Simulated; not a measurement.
# Optical response of a layer of VCl2O (model structure)

Wanted: the polarisability per area and the absorbance of a VCl2O (model structure) sheet. The structure is a model built here, which may or may not match a known phase.

Main program and level: unnamed code; DFT, PBE+U, plane-wave PAW, default files, scalar-relativistic, independent-particle optical response without local fields.

## 1. Starting point

The cell holds 4 atoms: 1 V, 2 Cl and 1 O. Its edges and angles: a = 4.640 Å, b = 3.836 Å, c = 30.004 Å, α = 90.0°, β = 90.0°, γ = 90.0°. All F replaced by Cl in a single layer of VOF2. Vacuum lies along c. The height across the vacuum is the one that the program set for its solve, not the one typed.

## 2. Relaxation

The structure was built or cut out here, so it is relaxed before any spectrum is computed.

This step: DFT, PBE+U, plane-wave PAW, default files, scalar-relativistic, relaxation.

Contents of input.yaml:

```yaml
crystal:
  lattice:
    - [4.63961734, 0.0, 0.0]
    - [0.0, 3.83557598, 0.0]
    - [0.0, 0.0, 18.49512141]
  atoms:
    - { symbol: V, position: [0.0538655, 0.50007296, 0.5], spin: 2.0 }
    - { symbol: Cl, position: [0.0, 0.0, 0.41613889] }
    - { symbol: Cl, position: [0.0, 0.00014593, 0.58386111] }
    - { symbol: O, position: [0.5044825, 0.50007296, 0.5] }
  periodic: [true, true, false]
magnetization:
  spin_polarized: true
kpoints:
  mp_grid: { grid: [6, 7, 1] }
scf:
  occupations: { method: fermi_dirac, width: 0.05 }
hamiltonian:
  xc: pbe
  pseudopotentials: { kind: paw }
  hubbard: [{ species: V, l: d, u_eff: 3.25 }]
output:
  forces: true
  stress: true
relax:
  f_tol: 0.02
  max_steps: 50
  cell: {}
```

Launch:

```
$ dft run input.yaml --threads 4 --pin off --max-ram 8192MiB --backend cpu --events-out ev --progress --plain --runs-dir out
```

Numbers of over 12 decimals in the logs are rounded to 6 here.

The program printed:

```text
Warning: crystal.periodic: the lattice vector that does not repeat stood 0.000° off the slab's normal, 18.495 Å along it as the deck builds it. The run solves the slab on a vector along the normal, 30.004 Å long, with every atom where it was (on the deck's vector they left 15.39 Å outside them, and the widest stretch free of ions among them is 1.55 Å). A fractional position that the run reports is one of the run's ce [...]
crystal.periodic: the lattice vector that does not repeat stood 0.000° off the slab's normal, 18.495 Å along it as the deck builds it. The run solves the slab on a vector along the normal, 30.004 Å long, with every atom where it was (on the deck's vector they left 15.39 Å outside them, and the widest stretch free of ions among them is 1.55 Å). A fractional position that the run reports is one of the run's cell, which [...]
V: projections on atomic orbitals take those of the free atom [Ne] 3s2 3p6 3d3 4s2, of charge +0.00 (hamiltonian.pseudopotentials.projection_atoms); the dataset's partial waves leave at most 5.8e-7 of an orbital's norm unspanned inside its sphere
Cl: projections on atomic orbitals take those of the free atom [Ne] 3s2 3p5, of charge +0.00 (hamiltonian.pseudopotentials.projection_atoms); the dataset's partial waves leave at most 2.1e-7 of an orbital's norm unspanned inside its sphere
O: projections on atomic orbitals take those of the free atom [He] 2s2 2p4, of charge +0.00 (hamiltonian.pseudopotentials.projection_atoms); the dataset's partial waves leave at most 1.9e-8 of an orbital's norm unspanned inside its sphere
Engine: dft, x86_64-unknown-linux-gnu
Pseudopotentials: kind: paw
Pseudopotential: V, paw, valence charge 13, recommended cutoff 420 eV (normal), V.paw
Pseudopotential: Cl, paw, valence charge 7, recommended cutoff 420 eV (normal), Cl.paw
Pseudopotential: O, paw, valence charge 6, recommended cutoff 420 eV (normal), O.paw
Functional definition: PBE
  parameter kappa = 0.804
  parameter beta = 0.066725
  exchange = pbe_x(kappa = kappa, mu = beta*pi^2/3)
  correlation = pbe_c(beta = beta)
Crystal: 4 atoms, lattice volume = 533.941 Å³
Basis set: ecut = 420 eV, 10415 PW (Γ), exchange–correlation on 64×54×432 points (8 copies of the dense FFT grid, shifted against one another)
Bands: 22, of which v1, the nominal top of the filled ones, is band 17 counted from 1 (16 counted from 0)
Symmetry: 2 space group operations
Space group: P2 (ITA 3), of the structure as read, at distance tolerance 8.1e-5 Å
Magnetic group: BNS 3.1 (UNI 8), of the structure as read, at distance tolerance 8.1e-5 Å
k-points: 16 of 42 (time reversal used)
Non-local potential: V, projectors of the file, l = 0: 3, l = 1: 2, l = 2: 3, l = 3: 1
Non-local potential: Cl, projectors of the file, l = 0: 2, l = 1: 2, l = 2: 2
Non-local potential: O, projectors of the file, l = 0: 2, l = 1: 2, l = 2: 1
PAW form: soft (Blöchl's): semilocal exchange-correlation on the pseudo side does not see the compensation charge
PAW one-centre angular grid: V, 590 points (default); XC on 64 Gauss nodes
PAW one-centre angular grid: Cl, 110 points (default); XC on 64 Gauss nodes
PAW one-centre angular grid: O, 110 points (default); XC on 64 Gauss nodes
Initial density: superposition of atomic densities (neutral atoms: chi_scale 0, normalization atom)
Starting moments: Σ|m| = 2 μB on 1 of 4 sites
Initial wavefunctions: pseudopotential atomic-orbital guess
Functional: x = pbe(κ = 0.804, μ = 0.219515), c = pbe(β = 0.066725)
SCF iter   1: F=—  HF=-5640.384632 eV  |F-HF|=—  |Δ(HF+E_count)|=         —  Δρ=3.41e-2 (↑3.41e-2 ↓2.41e-2)  dr2=2.36e1  dr2_m=4.95e-1  M=1.000 μB ∫|m|=1.532 μB  β_m=0.30  ethr=3.10e-3  ⟨swp⟩=11.5  Hψ=4619  notcnv=0
preconditioner: auto → none  [metal: Δε(μ)=0.038 eV  Ē_g=8.763 eV  σ=0.050 eV  W_gap=0.19  n_scr=48 (ndim 8)  ℏωp=7.7 eV  f_vac=0.789  D(μ)=3.66/eV (n_scr^D=10)  sad-step TF]
SCF iter   2: F=—  HF=-5637.800527 eV  |F-HF|=—  |Δ(HF+E_count)|=    2.58e0  Δρ=4.48e-2 (↑4.48e-2 ↓8.49e-3)  dr2=1.55e1  dr2_m=1.97e0  M=1.071 μB ∫|m|=3.928 μB  β_m=1.00  ethr=3.10e-3  ⟨swp⟩=3.6  Hψ=1928  notcnv=0  defer=16
SCF iter   3: F=—  HF=-5637.345147 eV  |F-HF|=—  |Δ(HF+E_count)|=   4.55e-1  Δρ=1.25e-2 (↑1.25e-2 ↓4.71e-3)  dr2=9.43e-1  dr2_m=2.65e-1  M=1.000 μB ∫|m|=3.047 μB  β_m=0.30  ethr=3.10e-3  ⟨swp⟩=3.5  Hψ=1800  notcnv=0  defer=16
SCF iter   4: F=—  HF=-5637.601119 eV  |F-HF|=—  |Δ(HF+E_count)|=   2.56e-1  Δρ=1.38e-2 (↑1.38e-2 ↓4.35e-3)  dr2=2.11e0  dr2_m=1.28e-1  M=1.000 μB ∫|m|=3.982 μB  β_m=1.00  ethr=2.86e-3  ⟨swp⟩=2.7  Hψ=1429  notcnv=0  defer=16
SCF iter   5: F=—  HF=-5637.562432 eV  |F-HF|=—  |Δ(HF+E_count)|=   3.87e-2  Δρ=3.95e-3 (↑1.44e-3 ↓3.95e-3)  dr2=1.08e-1  dr2_m=2.12e-2  M=1.000 μB ∫|m|=3.705 μB  β_m=0.30  ethr=2.86e-3  ⟨swp⟩=2.4  Hψ=1049  notcnv=0  defer=16
SCF iter   6: F=—  HF=-5637.661207 eV  |F-HF|=—  |Δ(HF+E_count)|=   9.88e-2  Δρ=6.79e-3 (↑6.79e-3 ↓2.12e-3)  dr2=1.70e-1  dr2_m=9.31e-2  M=1.000 μB ∫|m|=3.413 μB  β_m=0.30  ethr=3.28e-4  ⟨swp⟩=2.9  Hψ=1418  notcnv=0  defer=16
SCF iter   7: F=—  HF=-5637.700755 eV  |F-HF|=—  |Δ(HF+E_count)|=   3.95e-2  Δρ=2.84e-3 (↑2.84e-3 ↓1.34e-3)  dr2=1.59e-2  dr2_m=2.09e-2  M=1.000 μB ∫|m|=3.497 μB  β_m=1.00  ethr=3.28e-4  ⟨swp⟩=2.1  Hψ=918  notcnv=0  defer=16
SCF iter   8: F=—  HF=-5637.732545 eV  |F-HF|=—  |Δ(HF+E_count)|=   3.18e-2  Δρ=1.00e-3 (↑1.00e-3 ↓2.00e-4)  dr2=3.69e-3  dr2_m=1.51e-3  M=1.000 μB ∫|m|=3.530 μB  β_m=1.00  ethr=4.82e-5  ⟨swp⟩=2.0  Hψ=1309  notcnv=0  defer=16
SCF iter   9: F=—  HF=-5637.744688 eV  |F-HF|=—  |Δ(HF+E_count)|=   1.21e-2  Δρ=1.79e-3 (↑1.79e-3 ↓3.35e-4)  dr2=3.07e-2  dr2_m=2.98e-3  M=1.000 μB ∫|m|=3.593 μB  β_m=1.00  ethr=1.12e-5  ⟨swp⟩=2.2  Hψ=1146  notcnv=0  defer=16
SCF iter  10: F=—  HF=-5637.750615 eV  |F-HF|=—  |Δ(HF+E_count)|=   5.93e-3  Δρ=1.23e-3 (↑1.23e-3 ↓6.18e-4)  dr2=2.36e-2  dr2_m=5.64e-4  M=1.000 μB ∫|m|=3.605 μB  β_m=1.00  ethr=1.12e-5  ⟨swp⟩=2.6  Hψ=1272  notcnv=0  defer=16
SCF iter  11: F=—  HF=-5637.755008 eV  |F-HF|=—  |Δ(HF+E_count)|=   4.39e-3  Δρ=7.40e-4 (↑7.40e-4 ↓5.88e-4)  dr2=1.06e-2  dr2_m=1.69e-4  M=1.000 μB ∫|m|=3.594 μB  β_m=0.30  ethr=1.12e-5  ⟨swp⟩=1.6  Hψ=849  notcnv=0  defer=16
Mixer restart at iter 11: flushing history
spin-set hold released at iteration 11 (site moments contracting): the magnetisation degrees of freedom join the quasi-Newton model from the next iteration; the mixer history was flushed
[...]
SCF iter   1: F=—  HF=-5641.856452 eV  |F-HF|=—  |Δ(HF+E_count)|=         —  Δρ=3.67e-2 (↑3.67e-2 ↓2.63e-2)  dr2=1.36e1  dr2_m=7.99e-1  M=1.000 μB ∫|m|=1.538 μB  β_m=0.30  ethr=3.10e-3  ⟨swp⟩=12.1  Hψ=5094  notcnv=0
preconditioner: auto → none  [metal: Δε(μ)=0.004 eV  Ē_g=9.909 eV  σ=0.050 eV  W_gap=0.02  n_scr=32 (ndim 8)  ℏωp=8.9 eV  f_vac=0.776  D(μ)=2.45/eV (n_scr^D=10)  sad-step TF]
[...]
preconditioner: auto → Resta (q_TF=auto, 1.803 Å⁻¹)  ε∞=1.9  [insulator: Δε(μ)=0.924 eV  Ē_g=9.633 eV  σ=0.050 eV  W_gap=1.00  n_scr=32 (ndim 8)  ℏωp=9.3 eV  f_vac=0.775  D(μ)=0.00/eV (n_scr^D=0)  ε∞_Penn≈1.9  vacuum switching on, ρ_ref=6.7e-3 e/Å³]
spin=Collinear: Resta preconditioning applied to the charge; magnetization (m = ρ↑ − ρ↓) channel mixes plain (no charge-response kernel on spin).
SCF iter   3: F=—  HF=-5639.837980 eV  |F-HF|=—  |Δ(HF+E_count)|=   1.55e-1  Δρ=1.00e-2 (↑1.00e-2 ↓7.55e-3)  dr2=2.81e-1  dr2_m=1.77e-1  M=1.000 μB ∫|m|=1.869 μB  β_m=0.30  ethr=2.44e-3  ⟨swp⟩=2.7  Hψ=1257  notcnv=0  defer=22
SCF iter   4: F=—  HF=-5639.956215 eV  |F-HF|=—  |Δ(HF+E_count)|=   1.18e-1  Δρ=6.34e-3 (↑6.34e-3 ↓5.35e-3)  dr2=6.06e-2  dr2_m=9.29e-2  M=1.000 μB ∫|m|=1.871 μB  β_m=0.30  ethr=8.50e-4  ⟨swp⟩=3.0  Hψ=1465  notcnv=0  defer=24
SCF iter   5: F=—  HF=-5640.042457 eV  |F-HF|=—  |Δ(HF+E_count)|=   8.62e-2  Δρ=4.48e-3 (↑4.48e-3 ↓3.84e-3)  dr2=1.84e-2  dr2_m=5.87e-2  M=1.000 μB ∫|m|=1.795 μB  β_m=0.30  ethr=1.84e-4  ⟨swp⟩=3.2  Hψ=1557  notcnv=0  defer=24
SCF iter   6: F=—  HF=-5640.092965 eV  |F-HF|=—  |Δ(HF+E_count)|=   5.05e-2  Δρ=3.44e-3 (↑2.85e-3 ↓3.44e-3)  dr2=2.40e-2  dr2_m=3.09e-2  M=1.000 μB ∫|m|=1.786 μB  β_m=0.30  ethr=5.58e-5  ⟨swp⟩=2.4  Hψ=1407  notcnv=0  defer=24
SCF iter   7: F=—  HF=-5640.115860 eV  |F-HF|=—  |Δ(HF+E_count)|=   2.29e-2  Δρ=2.45e-3 (↑2.45e-3 ↓2.36e-3)  dr2=3.82e-4  dr2_m=2.09e-2  M=1.000 μB ∫|m|=1.733 μB  β_m=0.30  ethr=5.58e-5  ⟨swp⟩=2.6  Hψ=1344  notcnv=0  defer=24
Mixer restart at iter 7: flushing history
spin-set hold released at iteration 7 (site moments contracting): the magnetisation degrees of freedom join the quasi-Newton model from the next iteration; the mixer history was flushed
SCF iter   8: F=—  HF=-5640.130741 eV  |F-HF|=—  |Δ(HF+E_count)|=   1.49e-2  Δρ=1.91e-3 (↑1.91e-3 ↓1.91e-3)  dr2=1.29e-4  dr2_m=1.32e-2  M=1.000 μB ∫|m|=1.705 μB  β_m=0.64  ethr=1.16e-6  ⟨swp⟩=3.0  Hψ=1486  notcnv=0  defer=24
SCF iter   9: F=—  HF=-5640.154028 eV  |F-HF|=—  |Δ(HF+E_count)|=   2.33e-2  Δρ=1.58e-3 (↑1.58e-3 ↓1.25e-4)  dr2=1.17e-2  dr2_m=2.26e-3  M=1.000 μB ∫|m|=1.570 μB  β_m=0.64  ethr=3.91e-7  ⟨swp⟩=4.0  Hψ=2060  notcnv=0  defer=24
SCF iter  10: F=—  HF=-5640.153379 eV  |F-HF|=—  |Δ(HF+E_count)|=   6.49e-4  Δρ=8.07e-4 (↑2.27e-4 ↓8.07e-4)  dr2=1.79e-3  dr2_m=8.97e-4  M=1.000 μB ∫|m|=1.567 μB  β_m=0.82  ethr=3.91e-7  ⟨swp⟩=3.2  Hψ=1816  notcnv=0  defer=24
SCF iter  11: F=—  HF=-5640.154397 eV  |F-HF|=—  |Δ(HF+E_count)|=   1.02e-3  Δρ=2.34e-4 (↑2.34e-4 ↓1.60e-4)  dr2=4.77e-5  dr2_m=1.33e-4  M=1.000 μB ∫|m|=1.512 μB  β_m=0.91  ethr=3.91e-7  ⟨swp⟩=3.0  Hψ=1492  notcnv=0  defer=24
SCF iter  12: F=—  HF=-5640.154594 eV  |F-HF|=—  |Δ(HF+E_count)|=   1.97e-4  Δρ=1.23e-4 (↑9.51e-5 ↓1.23e-4)  dr2=1.52e-4  dr2_m=1.48e-5  M=1.000 μB ∫|m|=1.492 μB  β_m=0.73  ethr=1.44e-7  ⟨swp⟩=3.3  Hψ=1539  notcnv=0  defer=25
SCF iter  13: F=—  HF=-5640.154575 eV  |F-HF|=—  |Δ(HF+E_count)|=   1.86e-5  Δρ=4.99e-5 (↑4.99e-5 ↓1.79e-5)  dr2=9.28e-6  dr2_m=3.36e-6  M=1.000 μB ∫|m|=1.486 μB  β_m=0.76  ethr=1.44e-7  ⟨swp⟩=2.8  Hψ=1280  notcnv=0  defer=25
SCF iter  14: F=—  HF=-5640.154579 eV  |F-HF|=—  |Δ(HF+E_count)|=   3.75e-6  Δρ=1.62e-5 (↑1.62e-5 ↓1.24e-5)  dr2=9.63e-7  dr2_m=6.24e-7  M=1.000 μB ∫|m|=1.484 μB  β_m=0.78  ethr=2.81e-8  ⟨swp⟩=2.8  Hψ=1228  notcnv=0  defer=25
iter 15 did not close the SCF: its close was put off for a magnetic moment that had not settled (scf_convergence_deferred on its scf_iter line)
SCF iter  15: F=-5640.154580 eV  HF=-5640.154580 eV  |F-HF|=3.22e-8  |Δ(HF+E_count)|=   1.14e-6  Δρ=4.13e-6 (↑4.13e-6 ↓3.72e-6)  dr2=4.19e-8  dr2_m=4.70e-8  M=1.000 μB ∫|m|=1.483 μB  β_m=0.87  ethr=3.03e-10  ⟨swp⟩=2.2  Hψ=2500  notcnv=0
iter 16 met the thresholds in force, and the SCF goes on: an eigenvalue changes by 0.08 meV, over its tolerance of 0.06 meV (output.eigenvalues, Limitations)
SCF iter  16: F=-5640.154580 eV  HF=-5640.154580 eV  |F-HF|=1.11e-9  |Δ(HF+E_count)|=   1.09e-7  Δρ=8.79e-7 (↑8.79e-7 ↓7.67e-7)  dr2=3.54e-9  dr2_m=1.32e-9  M=1.000 μB ∫|m|=1.483 μB  β_m=0.83  ethr=1.27e-10  ⟨swp⟩=1.7  Hψ=2247  notcnv=0
SCF iter  17: F=-5640.154580 eV  HF=-5640.154580 eV  |F-HF|=4.55e-12  |Δ(HF+E_count)|=   1.86e-9  Δρ=1.93e-7 (↑1.93e-7 ↓1.32e-7)  dr2=1.35e-10  dr2_m=6.24e-11  M=1.000 μB ∫|m|=1.483 μB  ethr=1.07e-11  ⟨swp⟩=1.5  Hψ=2325  notcnv=0
SCF 1 converged in 17 iterations: F = -5640.154580 eV  dr2 = 1.35e-10
a single-point calculation of the run's input, under the relaxation's own `scf.mixing.negative_modes` where the relaxation goes by `scf.lower_state_search: light` itself or types `scf.max_iter`, was made at the relaxed geometry, from the atoms, in 17 SCF iterations in all. It converged +0.0 meV from the relaxation's final energy, with moments (0.77, -0.02, -0.02, -0.14 Bohr magnetons, atom by atom), which does not count as lower, and the relaxation's result stands. No further magnetic order was relaxed to its end, and one can end lower (see `relax.adjacent_minimum`).
SCF converged after 9 iterations
Magnetization: 1.0000 μB (17.0000 up, 16.0000 down)
Absolute magnetization: 1.4829 μB (∫|ρ↑−ρ↓|, with the PAW one-centre terms)
Spin contamination: 0.0323 ħ² per cell (⟨S²⟩ above its minimum at these occupations)
Per-site moments (μB) at R_I (Å): [(0.767075, 0.674148), (-0.024830, 0.996155), (-0.024830, 0.996155), (-0.136493, 0.674148)]
Free energy (F): -5640.154580 eV
Harris-Foulkes:  -5640.154580 eV  (|F-HF|=2.00e-11)
Internal energy: -5640.154580 eV  (E = F + TS)
E sigma→0 (E₀):  -5640.154580 eV
Fermi energy:    -6.688749 eV
--- Per-component energies (eV) ---
  E_band       = -734.581492
  E_kinetic    = 828.270760
  E_local      = -48331.234231  (includes V_loc(G=0)·N_el)
  E_nonlocal   = 56.708862
  E_hartree    = 23717.690439
  E_xc         = -416.347052
  E_vxc        = -500.543325  (∫ρ·V_xc dr)
  E_hubbard    = 2.706009  (on-site DFT+U / exact-exchange correction)
  E_vhub       = 0.011241  (the Hubbard potential's part of the band-sum identity)
  E_paw        = -2587.044354  (= ΣΔE_a)
  E_vpaw       = -223.178420  (= ΣTr[D̂ρ^β])
  E_aug_tail   = 0.002842  (compensation charges beyond the density's cutoff)
  E_ewald      = 21089.092145
  E_smearing   = -0.000000  (= −TS)
  E_closure    = -0.000000  (closes the sum)
  Σ components = -5640.154580   (vs F -5640.154580, Δ=0.00e0)
--- Forces (eV/Å), atoms counted from 1 ---
  atom   1  V      0.00105903    -0.00000000     0.00000000
  atom   2  Cl     0.00021965    -0.00000127     0.00058222
  atom   3  Cl     0.00021965     0.00000127    -0.00058222
  atom   4  O     -0.00148688    -0.00000000    -0.00000000
  max |Σ_I F_I| component: 1.14e-5 eV/Å
--- 2D stress c σ (N/m, compression-positive) ---
        0.003629       0.000000      -0.000000
        0.000000      -0.002836       0.000000
       -0.000000       0.000000      -0.000000
  P = ½ c Tr σ = 0.0004 N/m
--- Relaxed structure (12 steps of the walk, 11 accepted, 2 SCFs on fresh bases) ---
  F+E_penalty+E_count = -5640.15458008 eV   max|allowed force component| = 1.490e-3 eV/Å   (the final SCF, on the basis selected at the relaxed cell)
  cell:  # Å, volume = 396.6276 Å³
    - [3.779295, 1.4088024159681332e-16, 0]
    - [1.1646582705575758e-16, 3.497774, 0]
    - [0, 0, 30.004086]
  atoms:
    - { symbol: V, position: [0.067928, 0.5000729625, 0.308210] }
    - { symbol: Cl, position: [-0.00497191, 7.302841044181558e-5, 0.253472] }
    - { symbol: Cl, position: [-0.00497191, 7.289658955820636e-5, 0.362948] }
    - { symbol: O, position: [0.500363, 0.5000729625, 0.308210] }
```

The job ended after 3.3 min (4 threads of Intel Xeon Platinum 8488C (Sapphire Rapids), shared host; peak memory 1.2 GiB).

With the open boundary the program solves in a cell lengthened to 30.0 Å along the normal; volumes below are of that cell.

Relaxation path:

| step | energy less that of the first step (eV) | largest force component (eV/Å) | volume (Å³) |
| --- | --- | --- | --- |
| 1 | 0.0000 | 2.6250 | 533.94 |
| 2 | -0.9875 | 4.1152 | 491.53 |
| 3 | -1.8273 | 3.5823 | 452.83 |
| 4 | -1.5590 | 10.0456 | 443.84 |
| 5 | -2.1803 | 2.1928 | 435.57 |
| 6 | -2.2786 | 1.4225 | 419.56 |
| 7 | -2.3506 | 0.1654 | 399.51 |
| 8 | -2.3524 | 0.0801 | 397.28 |
| 9 | -2.3526 | 0.0245 | 397.86 |
| 10 | -2.3526 | 0.0048 | 397.97 |
| 11* | -2.3456 | 0.0036 | 397.97 |
| 12 | -2.3460 | 0.0432 | 395.95 |
| 13 | -2.3460 | 0.0017 | 396.63 |
| 14* | -2.3457 | 0.0015 | 396.63 |
| 14* | -2.3457 | 0.0015 | 396.63 |

Relaxation steps marked * repeat the geometry before them on a plane-wave basis chosen anew for their cell, so energy and pressure can jump there. Relaxation step 4 was tried and not accepted.

Forces are held to the 2 operations that the run works with; a distortion that breaks them can't arise in this run.

| cell as run | before | after | change |
| --- | --- | --- | --- |
| a (Å) | 4.640 | 3.779 | -18.5 % |
| b (Å) | 3.836 | 3.498 | -8.8 % |

The atoms that moved most (Å, along periodic axes as changes of fractional coordinates times the final cell, across vacuum about the mean position):

| atom | dx | dy | dz | length |
| --- | --- | --- | --- | --- |
| Cl3 | -0.019 | 0.000 | 0.091 | 0.093 |
| Cl2 | -0.019 | 0.000 | -0.091 | 0.093 |
| V1 | 0.053 | 0.000 | 0.000 | 0.053 |
| O4 | -0.016 | 0.000 | 0.000 | 0.016 |

Final coordinates:

```xyz
4
Lattice="3.7793 0.0000 0.0000 0.0000 3.4978 0.0000 0.0000 0.0000 30.0041" Properties=species:S:1:pos:R:3
V     0.2567    1.7491    9.2476
Cl   -0.0188    0.0003    7.6052
Cl   -0.0188    0.0003   10.8899
O     1.8910    1.7491    9.2476
```

The relaxation ends with a largest force component of 0.0015 eV/Å.

(Part 1 of 2 ends here.)

[Logs are printed without paths, hosts, clocks, repeated set-up lines and the standing remarks that a program may print on its own settings, such as how far it seeks lower states.]

[Hosts, paths, dates, database ids (printed as entryN), source tags and the programs' standing remarks are cut or masked in the printed files.]
